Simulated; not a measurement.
# F_O (site 2) (0) in a 64-atom cell of VO2F (Cc)

Aim: the structure, spin and electronic states of F_O (site 2) in VO2F (Cc) with charge 0. The model is a cell of 64 host atoms with 1 O taken out and 1 F put in.

Method: plane-wave PAW DFT, PBEsol; relaxation and single points of a defect supercell.

## Step 1: The starting structure

The cell holds 64 atoms: 16 V, 31 O and 17 F. Its edges and angles: a = 10.492 Å, b = 10.492 Å, c = 10.358 Å, α = 119.4°, β = 119.4°, γ = 58.5°. It derives from VO2F (space group Cc). Nearest the centre at fractional (0.550, 0.745, 0.555): F61 at 0.00 Å, V58 at 1.61 Å, V17 at 2.23 Å, O14 at 2.59 Å, O60 at 2.63 Å, F32 at 2.64 Å, F64 at 2.64 Å, F23 at 2.65 Å.

Screening for the image-charge correction: ε∞ = principal values (4.32, 4.78, 6.43), ε0 = principal values (7.47, 17.42, 45.45), from a response run on this crystal (DFPT, PBEsol) at that run's own cell.

The cell's shortest repeat is 10.3 Å.

The run is spin-polarised, with the moment locked to 1 μB.

## Step 2: Geometry, PBEsol

Each atom starts 0.05 Å or so off its site in a random direction. Forces are taken at one point at (¼, ¼, ¼). The electron count is odd, so at least one spin is unpaired; this run locks the moment at 1 μB.

q0_M1.relax/input.yaml reads:

```yaml
crystal:
  lattice:
    - [9.1549039, -5.12504429, -0.00491974]
    - [9.1549039, 5.12504429, -0.00491974]
    - [-5.82112496, 0.0, 8.56778155]
  atoms:
    - { symbol: V, position: [0.38322631, 0.11783034, 0.39806361] }
    - { symbol: V, position: [0.11783034, 0.38322631, 0.14806361] }
    - { symbol: O, position: [0.24473451, 0.04972783, 0.30481959] }
    - { symbol: O, position: [-0.00486438, 0.51556765, 0.27941629] }
    - { symbol: O, position: [0.04972783, 0.24473451, 0.05481959] }
    - { symbol: O, position: [0.51556765, -0.00486438, 0.02941629] }
    - { symbol: F, position: [0.27176588, 0.30079637, 0.33587651] }
    - { symbol: F, position: [0.30079637, 0.27176588, 0.08587651] }
    - { symbol: V, position: [0.38322631, 0.11783034, 0.89806361] }
    - { symbol: V, position: [0.11783034, 0.38322631, 0.64806361] }
    - { symbol: O, position: [0.24473451, 0.04972783, 0.80481959] }
    - { symbol: O, position: [-0.00486438, 0.51556765, 0.77941629] }
    - { symbol: O, position: [0.04972783, 0.24473451, 0.55481959] }
    - { symbol: O, position: [0.51556765, -0.00486438, 0.52941629] }
    - { symbol: F, position: [0.27176588, 0.30079637, 0.83587651] }
    - { symbol: F, position: [0.30079637, 0.27176588, 0.58587651] }
    - { symbol: V, position: [0.38322631, 0.61783034, 0.39806361] }
    - { symbol: V, position: [0.11783034, 0.88322631, 0.14806361] }
    - { symbol: O, position: [0.24473451, 0.54972783, 0.30481959] }
    - { symbol: O, position: [-0.00486438, 1.01556765, 0.27941629] }
    - { symbol: O, position: [0.04972783, 0.74473451, 0.05481959] }
    - { symbol: O, position: [0.51556765, 0.49513562, 0.02941629] }
    - { symbol: F, position: [0.27176588, 0.80079637, 0.33587651] }
    - { symbol: F, position: [0.30079637, 0.77176588, 0.08587651] }
    - { symbol: V, position: [0.38322631, 0.61783034, 0.89806361] }
    - { symbol: V, position: [0.11783034, 0.88322631, 0.64806361] }
    - { symbol: O, position: [0.24473451, 0.54972783, 0.80481959] }
    - { symbol: O, position: [-0.00486438, 1.01556765, 0.77941629] }
    - { symbol: O, position: [0.04972783, 0.74473451, 0.55481959] }
    - { symbol: O, position: [0.51556765, 0.49513562, 0.52941629] }
    - { symbol: F, position: [0.27176588, 0.80079637, 0.83587651] }
    - { symbol: F, position: [0.30079637, 0.77176588, 0.58587651] }
    - { symbol: V, position: [0.88322631, 0.11783034, 0.39806361] }
    - { symbol: V, position: [0.61783034, 0.38322631, 0.14806361] }
    - { symbol: O, position: [0.74473451, 0.04972783, 0.30481959] }
    - { symbol: O, position: [0.49513562, 0.51556765, 0.27941629] }
    - { symbol: O, position: [0.54972783, 0.24473451, 0.05481959] }
    - { symbol: O, position: [1.01556765, -0.00486438, 0.02941629] }
    - { symbol: F, position: [0.77176588, 0.30079637, 0.33587651] }
    - { symbol: F, position: [0.80079637, 0.27176588, 0.08587651] }
    - { symbol: V, position: [0.88322631, 0.11783034, 0.89806361] }
    - { symbol: V, position: [0.61783034, 0.38322631, 0.64806361] }
    - { symbol: O, position: [0.74473451, 0.04972783, 0.80481959] }
    - { symbol: O, position: [0.49513562, 0.51556765, 0.77941629] }
    - { symbol: O, position: [0.54972783, 0.24473451, 0.55481959] }
    - { symbol: O, position: [1.01556765, -0.00486438, 0.52941629] }
    - { symbol: F, position: [0.77176588, 0.30079637, 0.83587651] }
    - { symbol: F, position: [0.80079637, 0.27176588, 0.58587651] }
    - { symbol: V, position: [0.88322631, 0.61783034, 0.39806361] }
    - { symbol: V, position: [0.61783034, 0.88322631, 0.14806361] }
    - { symbol: O, position: [0.74473451, 0.54972783, 0.30481959] }
    - { symbol: O, position: [0.49513562, 1.01556765, 0.27941629] }
    - { symbol: O, position: [0.54972783, 0.74473451, 0.05481959] }
    - { symbol: O, position: [1.01556765, 0.49513562, 0.02941629] }
    - { symbol: F, position: [0.77176588, 0.80079637, 0.33587651] }
    - { symbol: F, position: [0.80079637, 0.77176588, 0.08587651] }
    - { symbol: V, position: [0.88322631, 0.61783034, 0.89806361] }
    - { symbol: V, position: [0.61783034, 0.88322631, 0.64806361] }
    - { symbol: O, position: [0.74473451, 0.54972783, 0.80481959] }
    - { symbol: O, position: [0.49513562, 1.01556765, 0.77941629] }
    - { symbol: F, position: [0.54972783, 0.74473451, 0.55481959] }
    - { symbol: O, position: [1.01556765, 0.49513562, 0.52941629] }
    - { symbol: F, position: [0.77176588, 0.80079637, 0.83587651] }
    - { symbol: F, position: [0.80079637, 0.77176588, 0.58587651] }
  host:
    repeats: [2, 2, 2]
    atoms:
      - { symbol: V, position: [0.76645262, 0.23566067, 0.79612723] }
      - { symbol: V, position: [0.23566067, 0.76645262, 0.29612723] }
      # ... 6 more atoms of the perfect host
basis:
  ecutwfc: 420
  xc_grid: 2
hamiltonian:
  xc: pbesol
kpoints:
  mp_grid: { grid: [1, 1, 1], shift: [0.25, 0.25, 0.25] }
magnetization:
  spin_polarized: true
  initial_magnetization: 1
  spin_locking: { lock_magnetization: hard }
scf:
  occupations: { method: fixed }
  max_iter: 60
output:
  forces: true
  charged_corrections:
    epsilon: [[5.36, 0.0, -1.05], [0.0, 4.78, 0.0], [-1.05, 0.0, 5.39]]
    static_epsilon: [[25.77, 0.0, -18.98], [0.0, 17.42, 0.0], [-18.98, 0.0, 27.15]]
    defect_position: [0.549728, 0.744735, 0.55482]
relax:
  f_tol: 0.02
  max_steps: 80
  random_displacement: { amplitude: 0.05, seed: 7166 }
checkpoint:
  write: "../q0_M1.relax.run"
  compress: false
  write_wavefunctions: true
  write_every: 100000
```

The run is started by

```sh
> dft run input.yaml --threads 4 --pin off --max-ram 7536MiB --backend cpu --events-out ev --progress --plain --runs-dir out
```

Numbers of over 12 decimals in the logs are rounded to 6 here.

Output:

```text
[... repeated set-up lines and file paths are left out, and long positions are rounded to six places ...]
Engine: dft, aarch64-unknown-linux-gnu
Pseudopotentials: kind: paw
Pseudopotential: V, paw, valence charge 13, recommended cutoff 420 eV (normal), V.paw
Pseudopotential: O, paw, valence charge 6, recommended cutoff 420 eV (normal), O.paw
Pseudopotential: F, paw, valence charge 7, recommended cutoff 420 eV (normal), F.paw
Functional definition: PBEsol
  exchange = pbesol_x
  correlation = pbesol_c
Crystal: 64 atoms, lattice volume = 803.695 Å³
Basis set: ecut = 420 eV, 15709 PW (Γ), exchange–correlation on 144×144×144 points (8 copies of the dense FFT grid, shifted against one another)
Bands: 321, of which v1, the nominal top of the filled ones, is band 257 counted from 1 (256 counted from 0)
Symmetry: 1 space group operations
k-points: 1
Non-local potential: V, projectors of the file, l = 0: 3, l = 1: 2, l = 2: 3, l = 3: 1
Non-local potential: O, projectors of the file, l = 0: 2, l = 1: 2, l = 2: 1
Non-local potential: F, projectors of the file, l = 0: 2, l = 1: 2, l = 2: 1
PAW form: soft (Blöchl's): semilocal exchange-correlation on the pseudo side does not see the compensation charge
PAW frozen core: V, regenerated for the run's functional, and the local potential with it (the file was generated under x = pbe(κ = 0.804, μ = 0.219515), c = pbe(β = 0.066725))
PAW frozen core: O, regenerated for the run's functional, and the local potential with it (the file was generated under x = pbe(κ = 0.804, μ = 0.219515), c = pbe(β = 0.066725))
PAW frozen core: F, regenerated for the run's functional, and the local potential with it (the file was generated under x = pbe(κ = 0.804, μ = 0.219515), c = pbe(β = 0.066725))
PAW one-centre angular grid: V, 590 points (default); XC on 64 Gauss nodes
PAW one-centre angular grid: O, 110 points (default); XC on 64 Gauss nodes
PAW one-centre angular grid: F, 110 points (default); XC on 64 Gauss nodes
Initial density: superposition of atomic densities (chi_scale 0.1, normalization cell, long waves kept (reshape's long-wave potential 0.35 eV rms))
Starting moments: Σ|m| = 1 μB on 64 of 64 sites
Initial wavefunctions: pseudopotential atomic-orbital guess
Functional: x = pbesol(κ = 0.804, μ = 0.123457), c = pbesol(β = 0.046)
SCF iter   1: F=—  HF=-77335.397448 eV  |F-HF|=—  |Δ(HF+E_count)|=         —  Δρ=2.29e-1 (↑2.29e-1 ↓2.29e-1)  dr2=2.27e3  dr2_m=2.36e-2  M=1.000 μB ∫|m|=1.014 μB  β_m=0.30  ethr=3.10e-3  ⟨swp⟩=5.0  Hψ=1806  notcnv=0  defer=116
preconditioner: auto → Resta (q_TF=auto, 2.532 Å⁻¹)  ε∞=7.8  [insulator: Δε(μ)=0.050 eV  Ē_g=9.870 eV  n_scr=210 (ndim 8)  ℏωp=25.7 eV  f_vac=0.096  ε∞_Penn≈7.8]
spin=Collinear: Resta preconditioning applied to the charge; magnetization (m = ρ↑ − ρ↓) channel mixes plain (no charge-response kernel on spin).
SCF iter   2: F=—  HF=-77249.731506 eV  |F-HF|=—  |Δ(HF+E_count)|=    8.57e1  Δρ=1.07e-1 (↑1.06e-1 ↓1.07e-1)  dr2=2.76e2  dr2_m=5.21e-1  M=1.000 μB ∫|m|=1.070 μB  β_m=0.27  ethr=3.10e-3  ⟨swp⟩=4.0  Hψ=1904  notcnv=0  defer=118
SCF iter   3: F=—  HF=-77201.650789 eV  |F-HF|=—  |Δ(HF+E_count)|=    4.81e1  Δρ=5.46e-2 (↑5.46e-2 ↓5.35e-2)  dr2=6.48e1  dr2_m=4.17e-1  M=1.000 μB ∫|m|=1.100 μB  β_m=0.41  ethr=3.10e-3  ⟨swp⟩=3.0  Hψ=1698  notcnv=0  defer=120
SCF iter   4: F=—  HF=-77191.001658 eV  |F-HF|=—  |Δ(HF+E_count)|=    1.06e1  Δρ=3.26e-2 (↑3.26e-2 ↓2.26e-2)  dr2=2.44e1  dr2_m=5.11e-1  M=1.000 μB ∫|m|=1.152 μB  β_m=0.38  ethr=3.10e-3  ⟨swp⟩=3.0  Hψ=1185  notcnv=0  defer=122
SCF iter   5: F=—  HF=-77188.522468 eV  |F-HF|=—  |Δ(HF+E_count)|=    2.48e0  Δρ=1.59e-2 (↑1.59e-2 ↓1.28e-2)  dr2=7.82e0  dr2_m=1.58e-1  M=1.000 μB ∫|m|=1.135 μB  β_m=0.41  ethr=3.10e-3  ⟨swp⟩=2.0  Hψ=1189  notcnv=0  defer=124
SCF iter   6: F=—  HF=-77188.325512 eV  |F-HF|=—  |Δ(HF+E_count)|=   1.97e-1  Δρ=1.57e-2 (↑1.57e-2 ↓1.07e-2)  dr2=6.15e0  dr2_m=1.88e-1  M=1.000 μB ∫|m|=1.300 μB  β_m=0.37  ethr=1.52e-3  ⟨swp⟩=3.0  Hψ=1441  notcnv=0  defer=121
SCF iter   7: F=—  HF=-77187.837304 eV  |F-HF|=—  |Δ(HF+E_count)|=   4.88e-1  Δρ=8.92e-3 (↑8.92e-3 ↓6.95e-3)  dr2=2.23e0  dr2_m=7.67e-2  M=1.000 μB ∫|m|=1.308 μB  β_m=0.42  ethr=1.20e-3  ⟨swp⟩=3.5  Hψ=1172  notcnv=0  defer=122
SCF iter   8: F=—  HF=-77187.652953 eV  |F-HF|=—  |Δ(HF+E_count)|=   1.84e-1  Δρ=1.03e-2 (↑1.03e-2 ↓4.27e-3)  dr2=2.38e0  dr2_m=1.31e-1  M=1.000 μB ∫|m|=1.349 μB  β_m=0.38  ethr=4.34e-4  ⟨swp⟩=2.5  Hψ=883  notcnv=0  defer=123
SCF iter   9: F=—  HF=-77187.637636 eV  |F-HF|=—  |Δ(HF+E_count)|=   1.53e-2  Δρ=6.55e-3 (↑6.55e-3 ↓3.36e-3)  dr2=9.35e-1  dr2_m=6.32e-2  M=1.000 μB ∫|m|=1.340 μB  β_m=0.38  ethr=4.34e-4  ⟨swp⟩=2.0  Hψ=615  notcnv=0  defer=121
SCF iter  10: F=—  HF=-77187.607364 eV  |F-HF|=—  |Δ(HF+E_count)|=   3.03e-2  Δρ=4.65e-3 (↑4.65e-3 ↓1.74e-3)  dr2=3.86e-1  dr2_m=4.06e-2  M=1.000 μB ∫|m|=1.352 μB  β_m=0.41  ethr=1.82e-4  ⟨swp⟩=2.0  Hψ=807  notcnv=0  defer=125
SCF iter  11: F=—  HF=-77187.617931 eV  |F-HF|=—  |Δ(HF+E_count)|=   1.06e-2  Δρ=3.55e-3 (↑3.55e-3 ↓1.21e-3)  dr2=2.51e-1  dr2_m=2.15e-2  M=1.000 μB ∫|m|=1.354 μB  β_m=0.50  ethr=7.53e-5  ⟨swp⟩=2.5  Hψ=755  notcnv=0  defer=125
[...]
relax step   5: F+E_penalty+E_count = -77191.06112455 eV  Δ(F+E_penalty+E_count) = -8.442e-2 eV  max|allowed force component| = 2.388e-1 eV/Å  Δτ_max = 0.0549 Å  (10 SCF iters, dr2 threshold 3.86e-5 eV, accepted)
relax step   6: F+E_penalty+E_count = -77190.88754461 eV  Δ(F+E_penalty+E_count) = +1.736e-1 eV  max|allowed force component| = 7.024e-1 eV/Å  Δτ_max = 0.1504 Å  (13 SCF iters, dr2 threshold 5.32e-6 eV, rejected (line search))
relax step   7: F+E_penalty+E_count = -77191.09234970 eV  Δ(F+E_penalty+E_count) = -3.123e-2 eV  max|allowed force component| = 9.917e-2 eV/Å  Δτ_max = 0.0429 Å  (17 SCF iters, accepted)
relax step   8: F+E_penalty+E_count = -77191.08783920 eV  Δ(F+E_penalty+E_count) = +4.511e-3 eV  max|allowed force component| = 1.045e-1 eV/Å  Δτ_max = 0.0675 Å  (12 SCF iters, dr2 threshold 9.18e-7 eV, rejected (line search))
relax step   9: F+E_penalty+E_count = -77191.09749890 eV  Δ(F+E_penalty+E_count) = -5.149e-3 eV  max|allowed force component| = 1.137e-1 eV/Å  Δτ_max = 0.0302 Å  (15 SCF iters, accepted)
relax step  10: F+E_penalty+E_count = -77191.09605112 eV  Δ(F+E_penalty+E_count) = +1.448e-3 eV  max|allowed force component| = 7.210e-2 eV/Å  Δτ_max = 0.0500 Å  (12 SCF iters, dr2 threshold 2.23e-6 eV, rejected (line search))
relax step  11: F+E_penalty+E_count = -77191.10000528 eV  Δ(F+E_penalty+E_count) = -2.506e-3 eV  max|allowed force component| = 9.637e-2 eV/Å  Δτ_max = 0.0245 Å  (14 SCF iters, accepted)
relax step  12: F+E_penalty+E_count = -77191.10120250 eV  Δ(F+E_penalty+E_count) = -1.197e-3 eV  max|allowed force component| = 2.290e-2 eV/Å  Δτ_max = 0.0102 Å  (9 SCF iters, dr2 threshold 6.68e-6 eV, accepted)
relax step  13: F+E_penalty+E_count = -77191.09784428 eV  Δ(F+E_penalty+E_count) = +3.358e-3 eV  max|allowed force component| = 6.988e-2 eV/Å  Δτ_max = 0.0369 Å  (16 SCF iters, rejected (line search))
[...]
relax step  14: F+E_penalty+E_count = -77191.10178081 eV  Δ(F+E_penalty+E_count) = -5.783e-4 eV  max|allowed force component| = 1.138e-2 eV/Å  Δτ_max = 0.0124 Å  (16 SCF iters, accepted)
NSCF: frozen V_eff on 1 k-points
the band table was solved once a step of the walk had ended and its energy, with any forces and stress, was formed, with the checks that follow a solve (2403 applications of the Hamiltonian). They found nothing against the state; [...]
SCF converged after 16 iterations
Stability checked in part: among states of this total moment the steps that led to this state did not find it unstable. No probe was made; neither looks for a lower state of another moment (fixed_total_moment; see scf.lower_state_search)
Magnetization: 1.0000 μB (257.0000 up, 256.0000 down)
Absolute magnetization: 1.4458 μB (∫|ρ↑−ρ↓|, with the PAW one-centre terms)
Spin contamination: 0.0069 ħ² per cell (⟨S²⟩ above its minimum at these occupations)
Per-site moments (μB) at R_I (Å): [(0.116141, 0.665197), (0.061947, 0.673399), (-0.014535, 0.665197), [... 61 left out ...]
Free energy (F): -77191.101781 eV
Harris-Foulkes:  -77191.101781 eV  (|F-HF|=3.48e-9)
Internal energy: -77191.101781 eV  (E = F + TS)
E sigma→0 (E₀):  -77191.101781 eV
Fermi energy:    5.114184 (↑ 5.114184, ↓ 3.525077) eV
--- Per-component energies (eV) ---
  E_band       = -6402.111394
  E_kinetic    = 14242.873045
  E_local      = -50718.968096  (includes V_loc(G=0)·N_el)
  E_nonlocal   = 1949.292015
  E_hartree    = 20308.466518
  E_xc         = -5633.471535
  E_vxc        = -7214.054064  (∫ρ·V_xc dr)
  E_paw        = -25330.357579  (= ΣΔE_a)
  E_vpaw       = -5278.300811  (= ΣTr[D̂ρ^β])
  E_aug_tail   = 0.114186  (compensation charges beyond the density's cutoff)
  E_ewald      = -32013.260651
  E_core_change = 4.210316  (= ΣΔE_core)
  E_smearing   = -0.000000  (= −TS)
  E_closure    = -0.000000  (closes the sum)
  Σ components = -77191.101781   (vs F -77191.101781, Δ=0.00e0)
--- Forces (eV/Å), atoms counted from 1 ---
  atom   1  V      0.00399342     0.00041080    -0.00141044
  atom   2  V      0.00537049     0.01138017    -0.00498603
  [... 11 atoms left out ...]
  atom  14  O      0.00223295     0.00061854     0.00140849
  [... 2 atoms left out ...]
  atom  17  V     -0.00376055     0.00865908    -0.00099223
  [... 5 atoms left out ...]
  atom  23  F     -0.00013791     0.00023113    -0.00117505
  [... 6 atoms left out ...]
  atom  30  O     -0.00048831     0.00007252     0.00101417
  [... 1 atom left out ...]
  atom  32  F     -0.00147647     0.00462070     0.00193154
  [... 25 atoms left out ...]
  atom  58  V      0.00187460     0.00341562     0.00546999
  [... 1 atom left out ...]
  atom  60  O      0.00320220    -0.00222445    -0.00226241
  atom  61  F     -0.00035185    -0.00180814     0.00229835
  [... 1 atom left out ...]
  atom  63  F      0.00242593     0.00381732    -0.00395992
  atom  64  F     -0.00160034     0.00055385    -0.00162887
  max |Σ_I F_I| component: 2.17e-5 eV/Å
--- Band table (eV) ---
  k-point 0 ↑: bands = ["-60.7282", "-60.7203", "-60.4627", "-60.4449", [... 313 left out ...] "8.9876", "9.1925", "9.3536", "9.5262"]
  k-point 0 ↓: bands = ["-60.7274", "-60.6159", "-60.4622", "-60.4446", [... 313 left out ...] "9.0217", "9.2288", "9.3799", "9.5566"]
--- Relaxed structure (14 steps of the walk, 10 accepted, 0 SCFs on fresh bases) ---
  F+E_penalty+E_count = -77191.10178081 eV   max|allowed force component| = 1.138e-2 eV/Å
  atoms:
    - { symbol: V, position: [0.381284, 0.120804, 0.399071] }
    - { symbol: V, position: [0.104147, 0.389250, 0.152168] }
    [... 11 atoms left out ...]
    - { symbol: O, position: [0.515702, 0.002300, 0.536114] }
    [... 2 atoms left out ...]
    - { symbol: V, position: [0.381777, 0.616514, 0.395367] }
    [... 5 atoms left out ...]
    - { symbol: F, position: [0.271976, 0.802458, 0.341470] }
    [... 6 atoms left out ...]
    - { symbol: O, position: [0.517890, 0.494417, 0.527065] }
    [... 1 atom left out ...]
    - { symbol: F, position: [0.307521, 0.768142, 0.587514] }
    [... 25 atoms left out ...]
    - { symbol: V, position: [0.621677, 0.914771, 0.673870] }
    [... 1 atom left out ...]
    - { symbol: O, position: [0.500962, 1.015736, 0.782253] }
    - { symbol: F, position: [0.565659, 0.744550, 0.564388] }
    [... 1 atom left out ...]
    - { symbol: F, position: [0.781603, 0.794269, 0.831465] }
    - { symbol: F, position: [0.796781, 0.778397, 0.576011] }
```

Run time: 7.8 min. Hardware: 4 threads of Arm Neoverse V2, shared host; peak memory 3 GiB; 31 min of CPU time.

The steps of the relaxation:

```csv
step,energy less that of the first step (eV),largest force component (eV/Å)
1,0.0000,10.2596
2,-2.1214,5.1536
3,-3.1303,1.2953
4,-3.3320,0.7816
5,-3.4164,0.2388
6,-3.2428,0.7024
7,-3.4476,0.0992
8,-3.4431,0.1045
9,-3.4528,0.1137
10,-3.4513,0.0721
11,-3.4553,0.0964
12,-3.4565,0.0229
13,-3.4531,0.0699
14,-3.4571,0.0114
```

Relaxation steps 6, 8, 10, 13 were tried and not accepted.

The atoms that moved most (Å, from the sites as typed, ahead of the random displacement, the mean shift of all atoms taken out):

```csv
atom,dx,dy,dz,length
V58,0.178,0.141,0.221,0.317
V9,-0.086,0.027,0.136,0.163
F61,0.093,-0.083,0.082,0.149
V2,-0.090,0.101,0.035,0.139
F8,-0.001,0.095,-0.098,0.136
F64,0.086,0.054,-0.084,0.132
F56,0.039,0.075,-0.098,0.130
V49,-0.091,0.009,0.088,0.127
```

The largest force component ends at 0.0114 eV/Å, within the tolerance of 0.02 eV/Å. The energy fell by 3.46 eV, counted from the randomly displaced start.

Neighbours of F61 at the end:

```csv
atom,distance (Å)
V58,1.810
V17,2.383
F64,2.568
F63,2.593
O14,2.611
O60,2.614
F32,2.708
O30,2.734
F23,2.762
O36,2.781
```

[end of part 1 of 2]

[Logs are printed without paths, hosts, clocks, repeated set-up lines and the standing remarks that a program may print on its own settings, such as how far it seeks lower states.]

[Hosts, paths, dates, database ids (printed as entryN), source tags and the programs' standing remarks are cut or masked in the printed files.]

[A defect's name tells the site on which it was built; relaxed atoms can leave that site.]

[For some hosts the program warned that the k-mesh of the response run may be too coarse for force constants and the static dielectric constant; such warnings are not shown here.]
